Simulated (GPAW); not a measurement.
# Dielectric function and optical constants of LiBr

Aim: the dielectric function of LiBr, and the optical constants that follow from it.

Program: GPAW 26.7.0. Level of theory: DFT, PBE, plane-wave PAW (GPAW data sets), scalar-relativistic, RPA, optical limit. Results are calculated unless marked as measured.

This is a report of a sequence of runs, with most program output left out.

**1. The starting structure**

It takes space group Fm-3m (No. 225, cubic). Conventional cell: a = 5.501 Å, b = 5.501 Å, c = 5.501 Å, α = 90.00°, β = 90.00°, γ = 90.00°. Nearest to Br lie 6 Li at 2.75 Å. Nearest to Li lie 6 Br at 2.75 Å. Farther neighbours and most contacts between anions are not listed.

Structure file:

```cif
data_structure
_symmetry_space_group_name_H-M 'P 1'
_symmetry_Int_Tables_number 1
_cell_length_a 3.8900
_cell_length_b 3.8900
_cell_length_c 3.8900
_cell_angle_alpha 60.000
_cell_angle_beta 60.000
_cell_angle_gamma 60.000
_cell_volume 41.62
loop_
_atom_site_label
_atom_site_type_symbol
_atom_site_fract_x
_atom_site_fract_y
_atom_site_fract_z
_atom_site_occupancy
Br1 Br 0.50000 0.50000 0.50000 1
Li2 Li 0.00000 0.00000 0.00000 1
```

**2. Ground state**

First the ground state: is it a metal or has it a gap?

This step: DFT, PBE, plane-wave PAW (GPAW data sets), scalar-relativistic, ground state (GPAW 26.7.0).

gs.py reads:

```python
from ase import Atoms
from ase.dft.bandgap import bandgap
from gpaw import GPAW, PW, FermiDirac

atoms = Atoms(['Br', 'Li'],
              cell=[[0.000000000000, 2.750650000000, 2.750650000000],
                    [2.750650000000, 0.000000000000, 2.750650000000],
                    [2.750650000000, 2.750650000000, 0.000000000000]],
              scaled_positions=[[0.500000000000, 0.500000000000, 0.500000000000],
                                [0.000000000000, 0.000000000000, 0.000000000000]],
              pbc=[True, True, True])
atoms.calc = GPAW(mode=PW(500), xc='PBE', kpts={'size': (7, 7, 7), 'gamma': True},
                  occupations=FermiDirac(0.05), maxiter=150, txt='gs.txt')
print('energy (eV)', atoms.get_potential_energy())
print('Fermi level (eV)', atoms.calc.get_fermi_level())
print('valence electrons', atoms.calc.get_number_of_electrons())
print('gap (eV)', bandgap(atoms.calc, output=None)[0])
print('direct gap (eV)', bandgap(atoms.calc, direct=True, output=None)[0])
atoms.calc.write('gs.gpw')
```

Command:

```
$ OMP_NUM_THREADS=1 python gs.py
```

Run time: 5 s. Hardware: 1 thread of Arm Neoverse V1, shared host; peak memory 0.13 GiB.

Numbers from this step:

| Quantity | Value |
| --- | --- |
| energy | -6.609 eV |
| Fermi energy | 3.112 eV |
| gap on the k-mesh | 4.936 eV |
| direct gap on the mesh | 4.936 eV |
| electrons | 8 |

There is a gap, 4.94 eV on this mesh (points off the mesh can give less), so no carriers' term is needed.

**3. Bands for the response**

At the fixed density, many empty bands are solved on the mesh of the response, since the spectrum sums over them.

This step: DFT, PBE, plane-wave PAW (GPAW data sets), scalar-relativistic, bands at fixed density (GPAW 26.7.0).

nscf.py reads:

```python
from ase.dft.bandgap import bandgap
from gpaw import GPAW, FermiDirac

calc = GPAW('gs.gpw').fixed_density(kpts={'size': (11, 11, 11), 'gamma': True}, nbands=42, convergence={'bands': 36},
                                    occupations=FermiDirac(0.001), txt='nscf.txt')
print('gap (eV)', bandgap(calc, output=None)[0])
print('direct gap (eV)', bandgap(calc, direct=True, output=None)[0])
print('top band over the Fermi level (eV)', min(calc.get_eigenvalues(kpt=k)[35] for k in range(len(calc.get_ibz_k_points()))) - calc.get_fermi_level())
calc.write('full.gpw', mode='all')
```

Command:

```
$ OMP_NUM_THREADS=1 python nscf.py
```

Elapsed: 82 s, on 1 thread; peak memory 0.18 GiB.

Numbers from this step:

```
gap on the k-mesh : 4.930 eV
```

**4. Dielectric function, RPA**

Local fields let the induced charge screen the field inside the cell, which as a rule lowers ε, most along directions where the density is uneven.

This step: DFT, PBE, plane-wave PAW (GPAW data sets), scalar-relativistic, RPA, optical limit (GPAW 26.7.0).

df.py reads:

```python
from gpaw.response.df import DielectricFunction

df = DielectricFunction('full.gpw', frequencies={'type': 'nonlinear', 'domega0': 0.03, 'omega2': 8},
                        ecut=50,
                        eta=0.15,
                        nbands=36,
                        txt='df.txt')
for direction in ['x']:
    df.get_dielectric_function(xc='RPA', direction=direction, filename=f'df_{direction}.csv')
```

Command:

```
$ OMP_NUM_THREADS=1 python df.py
```

Run time: 7.5 s. Hardware: 1 thread; peak memory 0.19 GiB.

This step gave:

| Item | Value |
| --- | --- |
| electronic dielectric constant ε∞, mean over x, y and z (by symmetry where fewer were run) | 3.138 |
| main peak of Im epsilon, first axis | 7.778 eV |

Some rows of df_x.csv (energy; Re and Im without local fields; Re and Im with them):

```text
0.000000, 3.710935, -0.000000, 3.137989, -0.000000
0.429336, 3.718405, 0.005246, 3.143660, 0.003983
0.878195, 3.742528, 0.010965, 3.161978, 0.008329
1.347938, 3.786834, 0.017506, 3.195645, 0.013309
1.840057, 3.856720, 0.025407, 3.248817, 0.019348
2.356191, 3.960710, 0.035579, 3.328104, 0.027167
2.898142, 4.113028, 0.049740, 3.444648, 0.038151
3.467895, 4.339570, 0.071630, 3.619037, 0.055382
4.067647, 4.694966, 0.111730, 3.895758, 0.087783
4.699832, 5.336008, 0.229683, 4.408089, 0.189574
5.367152, 6.303213, 0.903576, 5.142349, 0.799947
6.072622, 7.424604, 3.294212, 5.907724, 2.783826
6.819608, 5.997807, 4.225319, 4.178536, 3.398736
7.611886, 4.276025, 8.174317, 3.293084, 5.569089
8.453705, 3.948036, 6.106192, 2.367474, 3.038197
9.349861, -0.492959, 6.088486, 1.201850, 3.421366
10.305790, -1.333494, 4.035620, 0.471413, 3.115533
11.327680, -1.734836, 2.187134, -0.473760, 2.702120
12.422601, -1.093225, 1.153481, -0.838915, 1.593382
13.598673, -0.546833, 0.922581, -0.321945, 1.000848
```

The Im ε, E ∥ x has structure finer than the step of the table below, so its rows give means over 0.25 eV, whole bins alone (the curve runs from 0 to 14.0 eV). Peaks (eV: height): 7.041: 4.63, 7.788: 5.89, 8.895: 4.13.

Values under the direct gap are tails of Lorentzian lines. The Im ε, E ∥ x by photon energy; means over each step:

| photon energy (eV) | Im ε, E ∥ x |
| --- | --- |
| 0.25 | 0.00231 |
| 0.50 | 0.00465 |
| 0.75 | 0.00706 |
| 1.00 | 0.00958 |
| 1.25 | 0.0122 |
| 1.50 | 0.0151 |
| 1.75 | 0.0182 |
| 2.00 | 0.0216 |
| 2.25 | 0.0254 |
| 2.50 | 0.0298 |
| 2.75 | 0.0348 |
| 3.00 | 0.0407 |
| 3.25 | 0.0479 |
| 3.50 | 0.0567 |
| 3.75 | 0.0680 |
| 4.00 | 0.0831 |
| 4.25 | 0.105 |
| 4.50 | 0.140 |
| 4.75 | 0.217 |
| 5.00 | 0.371 |
| 5.25 | 0.688 |
| 5.50 | 0.973 |
| 5.75 | 1.50 |
| 6.00 | 2.46 |
| 6.25 | 3.44 |
| 6.50 | 3.93 |
| 6.75 | 3.60 |
| 7.00 | 4.24 |
| 7.25 | 3.64 |
| 7.50 | 4.87 |
| 7.75 | 5.76 |
| 8.00 | 3.89 |
| 8.25 | 2.46 |
| 8.50 | 3.14 |
| 8.75 | 3.87 |
| 9.00 | 3.95 |
| 9.25 | 3.54 |
| 9.50 | 3.45 |
| 9.75 | 3.81 |
| 10.00 | 3.49 |
| 10.25 | 3.13 |
| 10.50 | 3.10 |
| 10.75 | 3.26 |
| 11.00 | 3.35 |
| 11.25 | 2.97 |
| 11.50 | 2.68 |
| 11.75 | 2.67 |
| 12.00 | 2.74 |
| 12.25 | 1.97 |
| 12.50 | 1.61 |
| 12.75 | 1.48 |
| 13.00 | 1.23 |
| 13.25 | 0.885 |
| 13.50 | 0.927 |
| 13.75 | 0.857 |

Table of Re ε, E ∥ x by photon energy:

| photon energy (eV) | Re ε, E ∥ x |
| --- | --- |
| 0.0 | 3.14 |
| 0.5 | 3.15 |
| 1.0 | 3.17 |
| 1.5 | 3.21 |
| 2.0 | 3.27 |
| 2.5 | 3.36 |
| 3.0 | 3.47 |
| 3.5 | 3.63 |
| 4.0 | 3.86 |
| 4.5 | 4.21 |
| 5.0 | 4.76 |
| 5.5 | 5.36 |
| 6.0 | 5.96 |
| 6.5 | 4.70 |
| 7.0 | 4.08 |
| 7.5 | 4.08 |
| 8.0 | -0.0777 |
| 8.5 | 2.39 |
| 9.0 | 1.34 |
| 9.5 | 1.24 |
| 10.0 | 0.394 |
| 10.5 | 0.609 |
| 11.0 | 0.120 |
| 11.5 | -0.182 |
| 12.0 | -0.710 |
| 12.5 | -0.773 |
| 13.0 | -0.851 |
| 13.5 | -0.277 |

Refractive index n and extinction k against photon energy:

| photon energy (eV) | n | k |
| --- | --- | --- |
| 0.0 | 1.77 | 0 |
| 0.5 | 1.77 | 0.00131 |
| 1.0 | 1.78 | 0.00269 |
| 1.5 | 1.79 | 0.00420 |
| 2.0 | 1.81 | 0.00596 |
| 2.5 | 1.83 | 0.00812 |
| 3.0 | 1.86 | 0.0109 |
| 3.5 | 1.91 | 0.0149 |
| 4.0 | 1.96 | 0.0211 |
| 4.5 | 2.05 | 0.0337 |
| 5.0 | 2.18 | 0.0836 |
| 5.5 | 2.32 | 0.207 |
| 6.0 | 2.49 | 0.492 |
| 6.5 | 2.33 | 0.853 |
| 7.0 | 2.25 | 1.00 |
| 7.5 | 2.29 | 1.08 |
| 8.0 | 1.36 | 1.39 |
| 8.5 | 1.78 | 0.880 |
| 9.0 | 1.66 | 1.20 |
| 9.5 | 1.56 | 1.10 |
| 10.0 | 1.40 | 1.25 |
| 10.5 | 1.37 | 1.12 |
| 11.0 | 1.32 | 1.28 |
| 11.5 | 1.12 | 1.20 |
| 12.0 | 1.05 | 1.35 |
| 12.5 | 0.717 | 1.13 |
| 13.0 | 0.574 | 1.09 |
| 13.5 | 0.592 | 0.792 |

Values under the direct gap are tails of Lorentzian lines. The loss function −Im 1/ε at q → 0, E ∥ x by energy loss; read off at these points:

energy loss (eV), loss function −Im 1/ε at q → 0, E ∥ x and a bar:
```
     0.00       0.00 
     0.50       0.00 
     1.00       0.00 
     1.50       0.00 
     2.00       0.00 
     2.50       0.00 
     3.00       0.00 
     3.50       0.00 
     4.00       0.01 
     4.50       0.01 
     5.00       0.02 
     5.50       0.03 #
     6.00       0.06 ##
     6.50       0.10 ###
     7.00       0.12 ####
     7.50       0.12 ####
     8.00       0.27 ########
     8.15       0.36 ###########
     8.50       0.20 ######
     9.00       0.23 #######
     9.50       0.26 ########
    10.00       0.28 ########
    10.50       0.31 #########
    11.00       0.30 #########
    11.50       0.37 ###########
    12.00       0.33 ##########
    12.50       0.50 ###############
    13.00       0.55 ################
    13.43       1.01 ##############################
    13.50       0.98 #############################
```

The Im ε, E ∥ x has structure finer than the step of the table below, so its rows give means over 0.5 eV, whole bins alone (the curve runs from 0 to 14.0 eV). Peaks (eV: height): without local fields 7.04: 6.00, 7.73: 8.33, 8.83: 7.90; with local fields 7.04: 4.63, 7.79: 5.89, 8.89: 4.13.

Values under the direct gap are tails of Lorentzian lines. The Im ε, E ∥ x by photon energy; means over each step:

| photon energy (eV) | without local fields | with local fields |
| --- | --- | --- |
| 0.5 | 0.00614 | 0.00466 |
| 1.0 | 0.0126 | 0.00959 |
| 1.5 | 0.0199 | 0.0151 |
| 2.0 | 0.0284 | 0.0216 |
| 2.5 | 0.0391 | 0.0299 |
| 3.0 | 0.0532 | 0.0409 |
| 3.5 | 0.0737 | 0.0570 |
| 4.0 | 0.107 | 0.0839 |
| 4.5 | 0.178 | 0.144 |
| 5.0 | 0.460 | 0.399 |
| 5.5 | 1.15 | 1.01 |
| 6.0 | 2.92 | 2.47 |
| 6.5 | 4.53 | 3.81 |
| 7.0 | 5.08 | 3.91 |
| 7.5 | 7.03 | 4.77 |
| 8.0 | 5.42 | 3.99 |
| 8.5 | 6.28 | 3.13 |
| 9.0 | 7.20 | 3.89 |
| 9.5 | 5.93 | 3.53 |
| 10.0 | 4.66 | 3.50 |
| 10.5 | 3.98 | 3.14 |
| 11.0 | 3.08 | 3.29 |
| 11.5 | 2.21 | 2.71 |
| 12.0 | 1.76 | 2.59 |
| 12.5 | 1.15 | 1.62 |
| 13.0 | 0.922 | 1.21 |
| 13.5 | 0.839 | 0.906 |

At chosen wavelengths:

| wavelength (nm) | n | k | R (%) | 1/α |
| --- | --- | --- | --- | --- |
| 1064 | 1.78 | 0.003 | 7.9 | 27 µm |
| 800 | 1.79 | 0.004 | 8.1 | 15 µm |
| 633 | 1.81 | 0.006 | 8.3 | 8.7 µm |
| 450 | 1.85 | 0.009 | 8.8 | 3.8 µm |
| 365 | 1.90 | 0.014 | 9.6 | 2.1 µm |
| 308 | 1.97 | 0.022 | 10.6 | 1.1 µm |
| 248 | 2.18 | 0.083 | 13.9 | 236 nm |

Below the direct gap, k and the depth come from the tails of the Lorentzian lines, not from transitions.

Rows near the edge hang on the gap, which this functional as a rule makes too small, and phonon-assisted absorption is left out.

**5. What came out**

```
electronic dielectric constant ε∞, mean over x, y and z (by symmetry where fewer were run) (RPA) : 3.14
main peak of Im epsilon, first axis                                                              : 7.78 eV
```

What this shows: At this level (PBE, RPA) LiBr has ε∞ = 3.14 and n = 1.78 at 1550 nm, and Im ε peaks at 7.8 eV. On the mesh the gap is 4.93 eV and the least direct gap 4.94 eV. Local fields change the static value along x from 3.71 to 3.14 (-15 %). Distinct maxima of Im ε, read by a parabola through the highest points, lie at 6.57 eV (4.1), 7.03 eV (4.6), 7.78 eV (5.9) and 8.90 eV (4.1). Excitons and phonon-assisted transitions are missing; PBE gaps are as a rule too small, which pulls the onset down and ε∞ up. The sum runs over mesh points, so small or evenly spaced maxima can still be ripples of the mesh.

[Machine, clock and banner lines and Python warnings are left out of the logs.]

[Logs are printed without paths, hosts, clocks, repeated set-up lines and the standing remarks that a program may print on its own settings, such as how far it seeks lower states.]

[Hosts, paths, dates, database ids (printed as entryN), source tags and the programs' standing remarks are cut or masked in the printed files.]
